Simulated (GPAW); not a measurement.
# Bands by layer and vacuum level of the (111) face of bcc Li (18-atom slab), part 4 of 4

Aim: the bands that angle-resolved photoemission would see on the (111) face of bcc Li (18-atom slab), and the vacuum level.

GPAW 26.7.0; DFT, PBEsol, PAW datasets of GPAW, plane waves, scalar-relativistic.

So far, work function, upper face (eV): step 3 (relaxation) 2.88.

## 4. Layer-resolved bands, DOS and potential (continued)

A(k,E), middle over k along the path and E. Zero: Fermi level.

Ten even steps from '_' (0.00 eV⁻¹) to '@' (2.92 eV⁻¹), each cell a mean:
```
------------::--**@@**++==++++++----====**======##@@==------
____________....::..**####**##++====++++==++****==__________
__________..........--**@@%%==::::::....::::::::::..________
______..........::====**--++++==--::::::::::........________
..............--++++==......--++++------::::::::::::::......
--::----::==**++++--__________::==**++--::--::::::::--------
==========++==++..____......______----==++==++++++====--==++
==--==++****--..........____........--------------++++==----
****++**==..........__________........------::--------++****
%%##==..........____..........____........============++**%%
..--::::......____................__......::==++******++==..
____..--::::::::....................::::::--::______________
________..::--::::::::..::..::::::::::--..__________________
______________..::--::------::::::..________________________
____________________________________________________________
____________________________________________________________
____________________________________________________________
____________________________________________________________
____________________________________________________________
____________________________________________________________
____________________________________________________________
____________________________________________________________
```
Columns: k along the path (Å⁻¹) from 0 to 2.00; rows upwards: E (eV) from -7.7 to 3.7.

Peaks of A(k,E) at the labelled points: for each region the eleven nearest the zero at most, each over 6 % of that point's highest, and the highest may be left out; weight and spread sum the levels within three half widths or 0.3 eV, so near peaks share levels. Peaks of the spectral function, the first 40 of 95 rows:

```tsv
point	weight on	E (eV)	A (1/eV)	weight near the peak	rms spread of levels (eV)
K	total	-1.38	20.32	6	0.103
K	total	-1.18	20.52	6	0.103
K	total	-0.82	19.17	3	0.009
K	total	-0.32	17.69	3	0.017
K	total	0.3	16.31	3	0.025
K	total	0.84	13.04	2	0
K	total	1.18	7.286	2	0.076
K	total	1.34	7.206	2	0.076
K	total	2.42	12.81	2	0
K	total	3.52	12.71	2	0
K	top	-1.38	1.326	0.651	0.091
K	top	-1.18	3.179	0.651	0.091
K	top	-0.82	4.108	0.649	0.009
K	top	-0.32	3.66	0.618	0.016
K	top	0.3	2.761	0.494	0.024
K	top	0.84	2.333	0.353	0
K	top	1.18	2.42	0.645	0.076
K	top	1.34	2.165	0.645	0.076
K	top	2.42	5.674	0.89	0
K	top	3.52	2.677	0.422	0
K	middle	-1.38	8.329	1.556	0.077
K	middle	-1.18	2.292	1.556	0.077
K	middle	-0.82	6.288	1	0.009
K	middle	-0.32	4.159	0.69	0.016
K	middle	0.3	4.351	0.836	0.026
K	middle	0.84	3.614	0.561	0
K	middle	1.18	0.527	0.151	0.074
K	middle	1.34	0.694	0.151	0.074
K	middle	3.52	3.112	0.487	0
Γ	total	-2.36	6.506	1	0
Γ	total	-1.72	6.456	1	0
Γ	total	-1.04	6.448	1	0
Γ	total	-0.32	6.392	1	0
Γ	total	0.56	6.476	1	0
Γ	total	1.3	6.556	1	0
Γ	total	2.1	8.233	5	0.093
Γ	total	2.3	18.81	7	0.127
Γ	total	2.34	19.25	10	0.164
Γ	total	2.5	18.37	9	0.131
Γ	total	2.6	21.81	7	0.105
```

The planar mean, electrostatic potential oscillates, so the rows of the table below give means over windows of 1 Å about each position, cut where the curve ends. Its maxima inside the range that stand out by 2 % of the span (Å: eV): 7.1: 0.0868, 9.1: 0.133, 10.0: 0.391, 12.1: 0.0572, 13.0: 0.00802, 14.1: -0.0363, 15.1: -0.0270, 16.1: -0.0363, 17.2: 0.00805, 18.1: 0.0575, 20.2: 0.391, 21.2: 0.133, 23.1: 0.0869. Its minima: 6.7: -0.184, 8.1: -1.13, 9.4: -0.0658, 11.4: -0.592, 12.6: -0.285, 13.6: -0.360, 14.6: -0.364, 15.6: -0.364, 16.6: -0.360, 17.7: -0.285, 18.8: -0.592, 20.8: -0.0659, 22.1: -1.13, 23.5: -0.184.

From the Fermi level. Planar mean, electrostatic potential against z; means over each step:

```tsv
z (Å)	planar mean, electrostatic potential (eV)
0	2.90
1	2.90
2	2.90
3	2.90
4	2.85
5	2.55
6	1.18
7	-0.0731
8	-0.949
9	-0.121
10	0.169
11	-0.488
12	-0.169
13	-0.146
14	-0.197
15	-0.194
16	-0.198
17	-0.163
18	-0.124
19	-0.511
20	0.0889
21	0.00113
22	-0.932
23	-0.182
24	0.701
25	2.38
26	2.82
27	2.89
28	2.90
29	2.90
30	2.90
```

DOS against E, zero at the Fermi level; read off at these points:

```tsv
E (eV)	DOS (states/eV/cell)
-4.75	0
-4.55	0
-4.35	0
-4.15	0
-3.85	0
-3.65	0.018
-3.45	0.471
-3.25	1.54
-3.05	2.30
-2.85	3.01
-2.55	3.61
-2.35	4.24
-2.15	4.62
-1.95	4.70
-1.75	5.22
-1.55	5.89
-1.25	6.46
-1.05	6.12
-0.85	7.19
-0.65	7.62
-0.45	6.75
-0.25	8.88
-0.15	9.51
-0.05	9.00
0.05	8.52
0.25	10.4
0.35	11.3
0.45	10.3
0.65	10.4
0.75	11.4
0.85	10.5
1.05	7.04
1.35	8.90
1.55	6.47
1.75	7.26
1.95	5.83
2.15	4.93
2.35	7.22
2.45	9.53
2.65	7.07
2.85	4.52
3.05	5.75
3.25	8.27
```

Electrostatic potential energy averaged over the atom's compensation charge by atom:

```tsv
atom	electrostatic potential energy averaged over the atom's compensation charge (eV)
Li1	-24.1
Li2	-23.3
Li3	-23.1
Li4	-22.9
Li5	-23.0
Li6	-23.0
Li7	-23.0
Li8	-23.0
Li9	-23.0
Li10	-23.0
Li11	-23.0
Li12	-23.0
Li13	-23.0
Li14	-23.0
Li15	-22.9
Li16	-23.1
Li17	-23.3
Li18	-24.1
```

States with weight above 0.08 nearest the zero at K of the zone, within the window kept, -3.4 to 3.7 eV (levels that the program groups as degenerate share a row):

```tsv
E (eV)	weight, total	weight, top	weight, middle
-1.18	2.00	0.33	0.19
-1.17	1.00	0.15	0.07
-0.82	2.00	0.45	0.67
-0.80	1.00	0.20	0.34
-0.32	2.00	0.43	0.50
-0.29	1.00	0.19	0.19
0.29	2.00	0.35	0.50
0.35	1.00	0.14	0.34
0.84	2.00	0.35	0.56
1.19	1.00	0.34	0.06
```

States with weight above 0.08 nearest the zero at Γ of the zone, within the window kept, -3.4 to 3.7 eV (levels that the program groups as degenerate share a row):

```tsv
E (eV)	weight, total	weight, top	weight, middle
-2.36	1.00	0.22	0.21
-1.72	1.00	0.21	0.20
-1.04	1.00	0.21	0.22
-0.31	1.00	0.22	0.16
0.56	1.00	0.27	0.21
1.30	1.00	0.29	0.13
2.10	1.00	0.25	0.17
2.28	2.00	0.13	0.76
2.36	2.00	0.11	0.81
2.50	2.00	0.33	0.14
```

States with weight above 0.08 nearest the zero at M of the zone, within the window kept, -3.4 to 3.7 eV (levels that the program groups as degenerate share a row):

```tsv
E (eV)	weight, total	weight, top	weight, middle
-1.31	1.00	0.21	0.33
-0.82	1.00	0.23	0.28
-0.81	1.00	0.20	0.21
-0.20	2.00	0.35	0.51
0.31	1.00	0.20	0.26
0.33	1.00	0.06	0.43
0.56	1.00	0.17	0.07
0.56	1.00	0.26	0.17
1.00	1.00	0.24	0.34
1.17	1.00	0.23	0.19
```

The largest force component on a free atom is 0.039 eV/Å, a little over the usual target of 0.03 eV/Å.

## 5. Results

```yaml
work_function: 2.90 eV
states_held_at_the_top: 2.42 eV at K (44 % on each face)
```

**Reading.** The Fermi level of the (111) face of bcc Li (18-atom slab) lies 2.90 eV below the vacuum. 1 level of weight over 0.3 between −3.0 and 3.0 eV at the labelled points keeps to the outer layers (over 36 % in the top region, under 6 % in the middle), as surface states do; it lies at 2.42 eV (K), an empty state that only inverse or two-photon photoemission would see.

Wall times of the underlying runs (GPAW, PBEsol, Li, cutoff 500 eV), all on 4 MPI ranks of Arm Neoverse V1, shared host:

| run | atoms | k-mesh | dense mesh | wall time |
| --- | --- | --- | --- | --- |
| SCF and bands | 1 | 16×16×16 | 18×18×18 | 8.3 s |
| relaxation | 18 | 6×6×1 | – | 11 min |
| SCF and bands | 18 | 12×12×1 | – | 11 min |

[Logs are printed without paths, hosts, clocks, repeated set-up lines and the standing remarks that a program may print on its own settings, such as how far it seeks lower states.]

[Hosts, paths, dates, database ids (printed as entryN), source tags and the programs' standing remarks are cut or masked in the printed files.]

[Maps of the electrostatic potential energy from the unnamed code leave out the sawtooth potential of an applied field or a dipole correction, so their vacuum need not be flat; work functions include it.]
